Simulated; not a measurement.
# Mg_i (7-fold void) in Li6MgBr8 (Fm-3m), charge +1

One charge state (+1) of a self-interstitial in Li6MgBr8 (Fm-3m), run in a cell of 60 host atoms with 1 Mg put in.

Program: an electronic-structure code. Level of theory: plane-wave PAW DFT, PBEsol; relaxation and single points of a defect supercell at fixed charge in a uniform background. Results are calculated unless marked as measured.

## Step 1: Set-up

The cell holds 61 atoms: 24 Li, 5 Mg and 32 Br. Its edges and angles: a = 10.847 Å, b = 10.847 Å, c = 10.847 Å, α = 90.0°, β = 90.0°, γ = 90.0°. It derives from Li6MgBr8 (space group Fm-3m). Nearest the centre at fractional (0.378, 0.622, 0.622): Mg61 at 0.00 Å, Br60 at 2.36 Å, Br52 at 2.36 Å, Br46 at 2.36 Å, Li2 at 2.37 Å, Li18 at 2.37 Å, Li12 at 2.37 Å, Br30 at 2.40 Å. The cell carries charge +1.

The host's dielectric constants go in as inputs: 3.52 for the electrons alone, 11.03 with the ions, from a response run on this crystal (DFPT, PBEsol) at that run's own cell.

The cell's shortest repeat is 10.8 Å.

The total moment is held at 1 μB.

## Step 2: Relaxing the atoms, PBEsol

Each atom starts 0.05 Å or so off its site in a random direction: a symmetric start keeps its symmetry, and would miss off-centre moves and Jahn–Teller distortions. Forces are taken at one point at (¼, ¼, ¼). The cell holds 1 electron fewer than the neutral one, with a uniform background that keeps it neutral on the whole. The electron count is odd, so at least one spin is unpaired; this run locks the moment at 1 μB.

File qp1_M1.relax/input.yaml:

```yaml
crystal:
  lattice:
    - [10.84714592, 0.0, 0.0]
    - [0.0, 10.84714592, 0.0]
    - [0.0, 0.0, 10.84714592]
  atoms:
    - { symbol: Li, position: [0.25, 0.0, 0.25] }
    - { symbol: Li, position: [0.25, 0.5, 0.75] }
    - { symbol: Li, position: [0.75, 0.0, 0.75] }
    - { symbol: Li, position: [0.75, 0.5, 0.25] }
    - { symbol: Li, position: [0.0, 0.25, 0.25] }
    - { symbol: Li, position: [0.0, 0.75, 0.75] }
    - { symbol: Li, position: [0.5, 0.25, 0.75] }
    - { symbol: Li, position: [0.5, 0.75, 0.25] }
    - { symbol: Li, position: [0.0, 0.25, 0.75] }
    - { symbol: Li, position: [0.0, 0.75, 0.25] }
    - { symbol: Li, position: [0.5, 0.25, 0.25] }
    - { symbol: Li, position: [0.5, 0.75, 0.75] }
    - { symbol: Li, position: [0.25, 0.0, 0.75] }
    - { symbol: Li, position: [0.25, 0.5, 0.25] }
    - { symbol: Li, position: [0.75, 0.0, 0.25] }
    - { symbol: Li, position: [0.75, 0.5, 0.75] }
    - { symbol: Li, position: [0.25, 0.25, 0.0] }
    - { symbol: Li, position: [0.25, 0.75, 0.5] }
    - { symbol: Li, position: [0.75, 0.25, 0.5] }
    - { symbol: Li, position: [0.75, 0.75, 0.0] }
    - { symbol: Li, position: [0.25, 0.25, 0.5] }
    - { symbol: Li, position: [0.25, 0.75, 0.0] }
    - { symbol: Li, position: [0.75, 0.25, 0.0] }
    - { symbol: Li, position: [0.75, 0.75, 0.5] }
    - { symbol: Mg, position: [0.0, 0.0, 0.0] }
    - { symbol: Mg, position: [0.0, 0.5, 0.5] }
    - { symbol: Mg, position: [0.5, 0.0, 0.5] }
    - { symbol: Mg, position: [0.5, 0.5, 0.0] }
    - { symbol: Br, position: [0.25, 0.25, 0.25] }
    - { symbol: Br, position: [0.25, 0.75, 0.75] }
    - { symbol: Br, position: [0.75, 0.25, 0.75] }
    - { symbol: Br, position: [0.75, 0.75, 0.25] }
    - { symbol: Br, position: [0.25, 0.25, 0.75] }
    - { symbol: Br, position: [0.25, 0.75, 0.25] }
    - { symbol: Br, position: [0.75, 0.25, 0.25] }
    - { symbol: Br, position: [0.75, 0.75, 0.75] }
    - { symbol: Br, position: [0.0, 0.24494824, 0.0] }
    - { symbol: Br, position: [0.0, 0.74494824, 0.5] }
    - { symbol: Br, position: [0.5, 0.24494824, 0.5] }
    - { symbol: Br, position: [0.5, 0.74494824, 0.0] }
    - { symbol: Br, position: [0.25505176, 0.0, 0.5] }
    - { symbol: Br, position: [0.25505176, 0.5, 0.0] }
    - { symbol: Br, position: [0.75505176, 0.0, 0.0] }
    - { symbol: Br, position: [0.75505176, 0.5, 0.5] }
    - { symbol: Br, position: [0.24494824, 0.0, 0.0] }
    - { symbol: Br, position: [0.24494824, 0.5, 0.5] }
    - { symbol: Br, position: [0.74494824, 0.0, 0.5] }
    - { symbol: Br, position: [0.74494824, 0.5, 0.0] }
    - { symbol: Br, position: [0.0, 0.0, 0.75505176] }
    - { symbol: Br, position: [0.0, 0.5, 0.25505176] }
    - { symbol: Br, position: [0.5, 0.0, 0.25505176] }
    - { symbol: Br, position: [0.5, 0.5, 0.75505176] }
    - { symbol: Br, position: [0.0, 0.0, 0.24494824] }
    - { symbol: Br, position: [0.0, 0.5, 0.74494824] }
    - { symbol: Br, position: [0.5, 0.0, 0.74494824] }
    - { symbol: Br, position: [0.5, 0.5, 0.24494824] }
    - { symbol: Br, position: [0.0, 0.25505176, 0.5] }
    - { symbol: Br, position: [0.0, 0.75505176, 0.0] }
    - { symbol: Br, position: [0.5, 0.25505176, 0.0] }
    - { symbol: Br, position: [0.5, 0.75505176, 0.5] }
  supercell: [1, 1, 1]
  defects:
    - { interstitial: { symbol: Mg, position: [0.377889, 0.622111, 0.622111] } }
total_charge: 1
basis:
  ecutwfc: 420
  xc_grid: 2
hamiltonian:
  xc: pbesol
kpoints:
  mp_grid: { grid: [1, 1, 1], shift: [0.25, 0.25, 0.25] }
magnetization:
  spin_polarized: true
  initial_magnetization: 1
  spin_locking: { lock_magnetization: hard }
scf:
  occupations: { method: fixed }
  max_iter: 100
output:
  forces: true
  charged_corrections: { epsilon: 3.52, static_epsilon: 11.03 }
relax:
  f_tol: 0.02
  max_steps: 80
  random_displacement: { amplitude: 0.05, seed: 5911 }
checkpoint:
  write: "../qp1_M1.relax.run"
  compress: false
  write_wavefunctions: true
  write_every: 100000
```

Command:

```
$ dft run input.yaml --threads 4 --pin off --max-ram 7536MiB --backend cpu --events-out ev --progress --plain --runs-dir out
```

Numbers of over 12 decimals in the logs are rounded to 6 here.

Output:

```text
[... repeated set-up lines and file paths are left out, and long positions are rounded to six places ...]
Engine: dft, aarch64-unknown-linux-gnu
Pseudopotentials: kind: paw
Pseudopotential: Li, paw, valence charge 3, recommended cutoff 420 eV (normal), Li.paw
Pseudopotential: Mg, paw, valence charge 10, recommended cutoff 420 eV (normal), Mg.paw
Pseudopotential: Br, paw, valence charge 7, recommended cutoff 420 eV (normal), Br.paw
Functional definition: PBEsol
  exchange = pbesol_x
  correlation = pbesol_c
Crystal: 61 atoms, lattice volume = 1276.281 Å³
Basis set: ecut = 420 eV, 24885 PW (Γ), exchange–correlation on 150×150×150 points (8 copies of the dense FFT grid, shifted against one another)
Bands: 234, of which v1, the nominal top of the filled ones, is band 173 counted from 1 (172 counted from 0)
Symmetry: 1 space group operations
k-points: 1
Non-local potential: Li, projectors of the file, l = 0: 3, l = 1: 2, l = 2: 1
Non-local potential: Mg, projectors of the file, l = 0: 3, l = 1: 2, l = 2: 1
Non-local potential: Br, projectors of the file, l = 0: 2, l = 1: 2, l = 2: 2
PAW form: soft (Blöchl's): semilocal exchange-correlation on the pseudo side does not see the compensation charge
PAW frozen core: Mg, regenerated for the run's functional, and the local potential with it (the file was generated under x = pbe(κ = 0.804, μ = 0.219515), c = pbe(β = 0.066725))
PAW frozen core: Br, regenerated for the run's functional, and the local potential with it (the file was generated under x = pbe(κ = 0.804, μ = 0.219515), c = pbe(β = 0.066725))
PAW one-centre angular grid: Li, 110 points (default); XC on 64 Gauss nodes
PAW one-centre angular grid: Mg, 110 points (default); XC on 64 Gauss nodes
PAW one-centre angular grid: Br, 110 points (default); XC on 64 Gauss nodes
Initial density: superposition of atomic densities (chi_scale 0.1, normalization cell, long waves kept (reshape's long-wave potential 0.36 eV rms))
Starting moments: Σ|m| = 1 μB on 61 of 61 sites
Initial wavefunctions: pseudopotential atomic-orbital guess
Functional: x = pbesol(κ = 0.804, μ = 0.123457), c = pbesol(β = 0.046)
SCF iter   1: F=—  HF=-102103.264011 eV  |F-HF|=—  |Δ(HF+E_count)|=         —  Δρ=2.08e-2 (↑1.99e-2 ↓2.08e-2)  dr2=3.44e1  dr2_m=6.06e-2  M=1.000 μB ∫|m|=1.012 μB  β_m=0.30  ethr=3.10e-3  ⟨swp⟩=6.0  Hψ=1588  notcnv=0  defer=118
preconditioner: auto → Resta (q_TF=auto, 2.194 Å⁻¹)  ε∞=3.7  [insulator: Δε(μ)=0.492 eV  Ē_g=8.794 eV  n_scr=250 (ndim 8)  ℏωp=14.4 eV  f_vac=0.002  ε∞_Penn≈3.7]
spin=Collinear: Resta preconditioning applied to the charge; magnetization (m = ρ↑ − ρ↓) channel mixes plain (no charge-response kernel on spin).
SCF iter   2: F=—  HF=-102096.470590 eV  |F-HF|=—  |Δ(HF+E_count)|=    6.79e0  Δρ=1.38e-2 (↑1.30e-2 ↓1.38e-2)  dr2=1.35e1  dr2_m=2.67e-2  M=1.000 μB ∫|m|=1.014 μB  β_m=0.55  ethr=3.10e-3  ⟨swp⟩=3.0  Hψ=834  notcnv=0  defer=116
SCF iter   3: F=—  HF=-102092.287052 eV  |F-HF|=—  |Δ(HF+E_count)|=    4.18e0  Δρ=2.79e-3 (↑2.56e-3 ↓2.79e-3)  dr2=4.88e-1  dr2_m=1.14e-3  M=1.000 μB ∫|m|=1.037 μB  β_m=0.77  ethr=3.10e-3  ⟨swp⟩=4.5  Hψ=796  notcnv=0  defer=116
SCF iter   4: F=—  HF=-102092.189490 eV  |F-HF|=—  |Δ(HF+E_count)|=   9.76e-2  Δρ=4.84e-4 (↑4.65e-4 ↓4.84e-4)  dr2=2.37e-2  dr2_m=5.07e-5  M=1.000 μB ∫|m|=1.053 μB  β_m=0.83  ethr=1.42e-4  ⟨swp⟩=3.0  Hψ=839  notcnv=0  defer=119
SCF iter   5: F=—  HF=-102092.191768 eV  |F-HF|=—  |Δ(HF+E_count)|=   2.28e-3  Δρ=1.61e-4 (↑1.55e-4 ↓1.61e-4)  dr2=2.32e-3  dr2_m=8.82e-6  M=1.000 μB ∫|m|=1.055 μB  β_m=0.91  ethr=6.87e-6  ⟨swp⟩=3.5  Hψ=613  notcnv=0  defer=119
SCF iter   6: F=—  HF=-102092.191734 eV  |F-HF|=—  |Δ(HF+E_count)|=   3.44e-5  Δρ=4.74e-5 (↑4.74e-5 ↓4.39e-5)  dr2=2.16e-4  dr2_m=9.40e-7  M=1.000 μB ∫|m|=1.055 μB  β_m=0.96  ethr=6.73e-7  ⟨swp⟩=2.0  Hψ=759  notcnv=0  defer=119
SCF iter   7: F=—  HF=-102092.191926 eV  |F-HF|=—  |Δ(HF+E_count)|=   1.92e-4  Δρ=1.19e-5 (↑1.19e-5 ↓1.16e-5)  dr2=1.85e-5  dr2_m=1.57e-7  M=1.000 μB ∫|m|=1.055 μB  β_m=0.98  ethr=6.26e-8  ⟨swp⟩=2.0  Hψ=701  notcnv=0  defer=119
SCF iter   8: F=-102092.191946 eV  HF=-102092.191944 eV  |F-HF|=1.79e-6  |Δ(HF+E_count)|=   1.83e-5  Δρ=4.33e-6 (↑4.33e-6 ↓4.09e-6)  dr2=1.39e-6  dr2_m=2.36e-8  M=1.000 μB ∫|m|=1.055 μB  ethr=2.90e-9  ⟨swp⟩=4.5  Hψ=1360  notcnv=0
SCF 1 converged in 8 iterations: F = -102092.191946 eV  dr2 = 1.39e-6
  greatest PAW one-centre occupation: 1.000 electrons in one spin orbital (limit 2), on the Mg atom at site 60 (counted from 0), in its partial waves of l = 1
relax step   1: F+E_penalty+E_count = -102092.19194578 eV  Δ(F+E_penalty+E_count) = +0.000e0 eV  max|allowed force component| = 1.505e0 eV/Å  Δτ_max = 0.0000 Å  (8 SCF iters, dr2 threshold 1.00e-5 eV, accepted)
[... the SCF cycles and remarks between the steps are left out from here to the last step ...]
relax step   2: F+E_penalty+E_count = -102093.92168398 eV  Δ(F+E_penalty+E_count) = -1.730e0 eV  max|allowed force component| = 8.253e-1 eV/Å  Δτ_max = 0.1903 Å  (6 SCF iters, dr2 threshold 1.00e-4 eV, accepted)
relax step   3: F+E_penalty+E_count = -102094.63048621 eV  Δ(F+E_penalty+E_count) = -7.088e-1 eV  max|allowed force component| = 3.924e-1 eV/Å  Δτ_max = 0.1943 Å  (6 SCF iters, dr2 threshold 4.26e-5 eV, accepted)
relax step   4: F+E_penalty+E_count = -102094.93579434 eV  Δ(F+E_penalty+E_count) = -3.053e-1 eV  max|allowed force component| = 2.829e-1 eV/Å  Δτ_max = 0.1921 Å  (6 SCF iters, dr2 threshold 3.48e-5 eV, accepted)
relax step   5: F+E_penalty+E_count = -102095.03782336 eV  Δ(F+E_penalty+E_count) = -1.020e-1 eV  max|allowed force component| = 1.221e-1 eV/Å  Δτ_max = 0.2000 Å  (6 SCF iters, dr2 threshold 1.81e-5 eV, accepted)
relax step   6: F+E_penalty+E_count = -102095.06764924 eV  Δ(F+E_penalty+E_count) = -2.983e-2 eV  max|allowed force component| = 8.871e-2 eV/Å  Δτ_max = 0.1081 Å  (6 SCF iters, dr2 threshold 2.77e-6 eV, accepted)
relax step   7: F+E_penalty+E_count = -102095.08163313 eV  Δ(F+E_penalty+E_count) = -1.398e-2 eV  max|allowed force component| = 8.073e-2 eV/Å  Δτ_max = 0.1568 Å  (7 SCF iters, dr2 threshold 1.47e-6 eV, accepted)
relax step   8: F+E_penalty+E_count = -102095.09252673 eV  Δ(F+E_penalty+E_count) = -1.089e-2 eV  max|allowed force component| = 4.590e-2 eV/Å  Δτ_max = 0.0514 Å  (5 SCF iters, dr2 threshold 3.44e-6 eV, accepted)
relax step   9: F+E_penalty+E_count = -102095.09490150 eV  Δ(F+E_penalty+E_count) = -2.375e-3 eV  max|allowed force component| = 4.014e-2 eV/Å  Δτ_max = 0.0260 Å  (5 SCF iters, dr2 threshold 6.81e-7 eV, accepted)
[...]
relax step  25: F+E_penalty+E_count = -102095.69597668 eV  Δ(F+E_penalty+E_count) = -5.148e-2 eV  max|allowed force component| = 1.146e-1 eV/Å  Δτ_max = 0.1959 Å  (5 SCF iters, dr2 threshold 1.65e-5 eV, accepted)
relax step  26: F+E_penalty+E_count = -102095.74939744 eV  Δ(F+E_penalty+E_count) = -5.342e-2 eV  max|allowed force component| = 1.185e-1 eV/Å  Δτ_max = 0.1921 Å  (6 SCF iters, dr2 threshold 9.48e-6 eV, accepted)
relax step  27: F+E_penalty+E_count = -102095.79174450 eV  Δ(F+E_penalty+E_count) = -4.235e-2 eV  max|allowed force component| = 9.919e-2 eV/Å  Δτ_max = 0.1929 Å  (6 SCF iters, dr2 threshold 1.01e-5 eV, accepted)
relax step  28: F+E_penalty+E_count = -102095.83224472 eV  Δ(F+E_penalty+E_count) = -4.050e-2 eV  max|allowed force component| = 9.153e-2 eV/Å  Δτ_max = 0.2000 Å  (6 SCF iters, dr2 threshold 6.90e-6 eV, accepted)
relax step  29: F+E_penalty+E_count = -102095.86017114 eV  Δ(F+E_penalty+E_count) = -2.793e-2 eV  max|allowed force component| = 4.826e-2 eV/Å  Δτ_max = 0.1951 Å  (6 SCF iters, dr2 threshold 5.87e-6 eV, accepted)
relax step  30: F+E_penalty+E_count = -102095.85598897 eV  Δ(F+E_penalty+E_count) = +4.182e-3 eV  max|allowed force component| = 7.939e-2 eV/Å  Δτ_max = 0.1961 Å  (6 SCF iters, dr2 threshold 6.47e-7 eV, rejected (line search))
relax step  31: F+E_penalty+E_count = -102095.87050597 eV  Δ(F+E_penalty+E_count) = -1.033e-2 eV  max|allowed force component| = 1.891e-2 eV/Å  Δτ_max = 0.0677 Å  (7 SCF iters, accepted)
SCF iter   1: F=—  HF=-102095.873266 eV  |F-HF|=—  |Δ(HF+E_count)|=         —  Δρ=4.51e-4 (↑4.38e-4 ↓4.51e-4)  dr2=6.65e-3  dr2_m=8.86e-5  M=1.000 μB ∫|m|=1.047 μB  β_m=0.30  ethr=1.46e-5  ⟨swp⟩=6.0  Hψ=872  notcnv=0  defer=119
SCF iter   2: F=—  HF=-102095.872702 eV  |F-HF|=—  |Δ(HF+E_count)|=   5.64e-4  Δρ=3.19e-4 (↑3.05e-4 ↓3.19e-4)  dr2=3.19e-3  dr2_m=4.05e-5  M=1.000 μB ∫|m|=1.047 μB  β_m=0.64  ethr=1.93e-6  ⟨swp⟩=2.0  Hψ=749  notcnv=0  defer=119
SCF iter   3: F=—  HF=-102095.872358 eV  |F-HF|=—  |Δ(HF+E_count)|=   3.45e-4  Δρ=2.58e-5 (↑2.28e-5 ↓2.58e-5)  dr2=2.50e-5  dr2_m=6.52e-7  M=1.000 μB ∫|m|=1.046 μB  β_m=0.75  ethr=9.24e-7  ⟨swp⟩=3.0  Hψ=704  notcnv=0  defer=119
SCF iter   4: F=—  HF=-102095.870973 eV  |F-HF|=—  |Δ(HF+E_count)|=   1.39e-3  Δρ=7.45e-6 (↑7.45e-6 ↓6.93e-6)  dr2=2.46e-6  dr2_m=7.23e-8  M=1.000 μB ∫|m|=1.046 μB  β_m=0.87  ethr=7.25e-9  ⟨swp⟩=2.5  Hψ=673  notcnv=0  defer=113
SCF iter   5: F=—  HF=-102095.870973 eV  |F-HF|=—  |Δ(HF+E_count)|=   6.80e-7  Δρ=1.25e-6 (↑1.25e-6 ↓1.22e-6)  dr2=1.12e-7  dr2_m=7.86e-10  M=1.000 μB ∫|m|=1.046 μB  β_m=0.94  ethr=7.12e-10  ⟨swp⟩=2.0  Hψ=674  notcnv=0  defer=113
SCF iter   6: F=-102095.870973 eV  HF=-102095.870973 eV  |F-HF|=2.76e-10  |Δ(HF+E_count)|=   4.25e-8  Δρ=3.36e-7 (↑3.35e-7 ↓3.36e-7)  dr2=8.41e-9  dr2_m=5.88e-11  M=1.000 μB ∫|m|=1.046 μB  ethr=2.90e-11  ⟨swp⟩=4.0  Hψ=1359  notcnv=0
SCF 32 converged in 6 iterations: F = -102095.870973 eV  dr2 = 8.41e-9
relax step  32: F+E_penalty+E_count = -102095.87097336 eV  Δ(F+E_penalty+E_count) = -4.674e-4 eV  max|allowed force component| = 1.429e-2 eV/Å  Δτ_max = 0.0232 Å  (6 SCF iters, accepted)
NSCF: frozen V_eff on 1 k-points
the band table was solved once a step of the walk had ended and its energy, with any forces and stress, was formed, with the checks that follow a solve (2543 applications of the Hamiltonian). They found nothing against the state; [...]
SCF converged after 6 iterations
Stability checked in part: among states of this total moment the steps that led to this state did not find it unstable. No probe was made; neither looks for a lower state of another moment (fixed_total_moment; see scf.lower_state_search)
Magnetization: 1.0000 μB (173.0000 up, 172.0000 down)
Absolute magnetization: 1.0474 μB (∫|ρ↑−ρ↓|, with the PAW one-centre terms)
Spin contamination: 0.0017 ħ² per cell (⟨S²⟩ above its minimum at these occupations)
Per-site moments (μB) at R_I (Å): [(4.808757653867453e-5, 1.097152), (4.685404668145878e-5, 1.094860), (6.629248300000503e-5, 1.089553), [... 58 left out ...]
Free energy (F): -102095.870973 eV
Harris-Foulkes:  -102095.870973 eV  (|F-HF|=2.76e-10)
Internal energy: -102095.870973 eV  (E = F + TS)
E sigma→0 (E₀):  -102095.870973 eV
Fermi energy:    6.908069 (↑ 6.908069, ↓ 2.509434) eV
--- Per-component energies (eV) ---
  E_band       = -4289.108918
  E_kinetic    = 5189.448112
  E_local      = -18709.514148  (includes V_loc(G=0)·N_el)
  E_nonlocal   = 1947.043391
  E_hartree    = 5970.433050
  E_xc         = -8785.116850
  E_vxc        = -3862.905066  (∫ρ·V_xc dr)
  E_paw        = -72370.180046  (= ΣΔE_a)
  E_vpaw       = -794.047197  (= ΣTr[D̂ρ^β])
  E_aug_tail   = 0.000370  (compensation charges beyond the density's cutoff)
  E_ewald      = -15341.231813
  E_core_change = 3.246962  (= ΣΔE_core)
  E_smearing   = -0.000000  (= −TS)
  E_closure    = -0.000000  (closes the sum)
  E_deformation_potential = 10.953846  (in the stress; not in F)
  Σ components = -102095.870973   (vs F -102095.870973, Δ=0.00e0)
--- Forces (eV/Å), atoms counted from 1 ---
  atom   1  Li     0.00203175     0.00075222     0.00023496
  atom   2  Li     0.00091890    -0.00031836    -0.00056939
  [... 9 atoms left out ...]
  atom  12  Li     0.00159095    -0.00229678    -0.00153152
  [... 3 atoms left out ...]
  atom  16  Li    -0.00156218    -0.00074921    -0.00053699
  [... 1 atom left out ...]
  atom  18  Li     0.00039677    -0.00043230    -0.00043520
  [... 5 atoms left out ...]
  atom  24  Li    -0.00102469    -0.00035011    -0.00069624
  [... 5 atoms left out ...]
  atom  30  Br     0.00301684     0.00339942     0.00537080
  [... 15 atoms left out ...]
  atom  46  Br     0.00281348     0.00079838     0.00050276
  [... 5 atoms left out ...]
  atom  52  Br    -0.00162227     0.00207044     0.00364129
  [... 7 atoms left out ...]
  atom  60  Br    -0.00225382     0.00227195     0.00115747
  atom  61  Mg    -0.00047286    -0.00239479    -0.00106522
  max |Σ_I F_I| component: 9.51e-5 eV/Å
--- Charged-cell corrections in eV (Makov–Payne, q = +1.000 e, ε = 11.030) ---
  F (periodic)     = -102095.870973  (uncorrected; the corrections below are reported, never added to it)
  E_corr1          = +0.170740  (monopole, q²α_M/2εL)
  F Makov-Payne    = -102095.700233  (F + E_corr1; no measured alignment; for a localised charge, not one spread in a band: unchecked)
  no potential alignment in this run, which stands beside a crystal: run the host's input off dft write-host-input, and read the two finished runs by dft place-levels (neither reads a slab, a wire or a sheet, whose cell leaves a vacuum)
--- Band table (eV) ---
  k-point 0 ↑: bands = ["-71.3605", "-71.3592", "-71.3188", "-71.0641", [... 226 left out ...] "11.2026", "11.2252", "11.2598", "11.2746"]
  k-point 0 ↓: bands = ["-71.3604", "-71.3590", "-71.3187", "-71.0640", [... 226 left out ...] "11.2263", "11.2519", "11.2954", "11.3021"]
--- Relaxed structure (32 steps of the walk, 31 accepted, 0 SCFs on fresh bases) ---
  F+E_penalty+E_count = -102095.87097336 eV   max|allowed force component| = 1.429e-2 eV/Å
  atoms:
    - { symbol: Li, position: [0.243016, -0.005921, 0.247970] }
    - { symbol: Li, position: [0.242941, 0.490234, 0.743081] }
    [... 9 atoms left out ...]
    - { symbol: Li, position: [0.497617, 0.994459, 0.994434] }
    [... 3 atoms left out ...]
    - { symbol: Li, position: [0.753524, 0.489796, 0.743004] }
    [... 1 atom left out ...]
    - { symbol: Li, position: [0.242958, 0.743078, 0.490140] }
    [... 5 atoms left out ...]
    - { symbol: Li, position: [0.753514, 0.742992, 0.489684] }
    [... 5 atoms left out ...]
    - { symbol: Br, position: [0.236365, 0.744623, 0.744512] }
    [... 15 atoms left out ...]
    - { symbol: Br, position: [0.243864, 0.494790, 0.494781] }
    [... 5 atoms left out ...]
    - { symbol: Br, position: [0.498525, 0.481094, 0.753367] }
    [... 7 atoms left out ...]
    - { symbol: Br, position: [0.498535, 0.753388, 0.481079] }
    - { symbol: Mg, position: [0.498007, 0.736865, 0.736808] }
```

Run time: 12 min. Hardware: 4 threads of Arm Neoverse V1, shared host; peak memory 3.1 GiB; 47 min of CPU time.

The steps of the relaxation (22 of 32):

```csv
step,energy less that of the first step (eV),largest force component (eV/Å)
1,0.0000,1.5050
2,-1.7297,0.8253
4,-2.7438,0.2829
5,-2.8459,0.1221
7,-2.8897,0.0807
8,-2.9006,0.0459
10,-2.9125,0.0378
11,-2.9235,0.0975
13,-2.9371,0.1077
14,-2.9568,0.0923
16,-3.0328,0.1747
17,-3.1135,0.1357
19,-3.2845,0.0614
20,-3.2905,0.2089
22,-3.3565,0.1304
23,-3.4016,0.1416
25,-3.5040,0.1146
26,-3.5575,0.1185
28,-3.6403,0.0915
29,-3.6682,0.0483
31,-3.6786,0.0189
32,-3.6790,0.0143
```

Relaxation step 30 was tried and not accepted.

The atoms that moved most (Å, from the sites as typed, ahead of the random displacement, the mean shift of all atoms taken out):

```csv
atom,dx,dy,dz,length
Li12,-0.026,2.653,2.653,3.753
Mg61,1.303,1.246,1.246,2.192
Br52,-0.016,-0.203,-0.016,0.205
Br60,-0.016,-0.016,-0.203,0.204
Br30,-0.148,-0.057,-0.058,0.168
Li22,-0.100,-0.121,-0.039,0.162
Li13,-0.100,-0.038,-0.121,0.161
Br59,-0.021,-0.146,-0.035,0.152
```

The largest force component ends at 0.0143 eV/Å, within the tolerance of 0.02 eV/Å. The energy fell by 3.68 eV, counted from the randomly displaced start.

Neighbours of Mg61 at the end:

```csv
atom,distance (Å)
Br60,2.780
Br52,2.780
Br36,2.838
Br30,2.841
Br55,2.926
Br40,2.926
Li2,3.849
Li18,3.849
Li16,3.856
Li24,3.856
Mg27,3.895
Mg28,3.896
```

[end of part 1 of 2]

[Logs are printed without paths, hosts, clocks, repeated set-up lines and the standing remarks that a program may print on its own settings, such as how far it seeks lower states.]

[Hosts, paths, dates, database ids (printed as entryN), source tags and the programs' standing remarks are cut or masked in the printed files.]

[A defect's name tells the site on which it was built; relaxed atoms can leave that site.]

[For some hosts the program warned that the k-mesh of the response run may be too coarse for force constants and the static dielectric constant; such warnings are not shown here.]
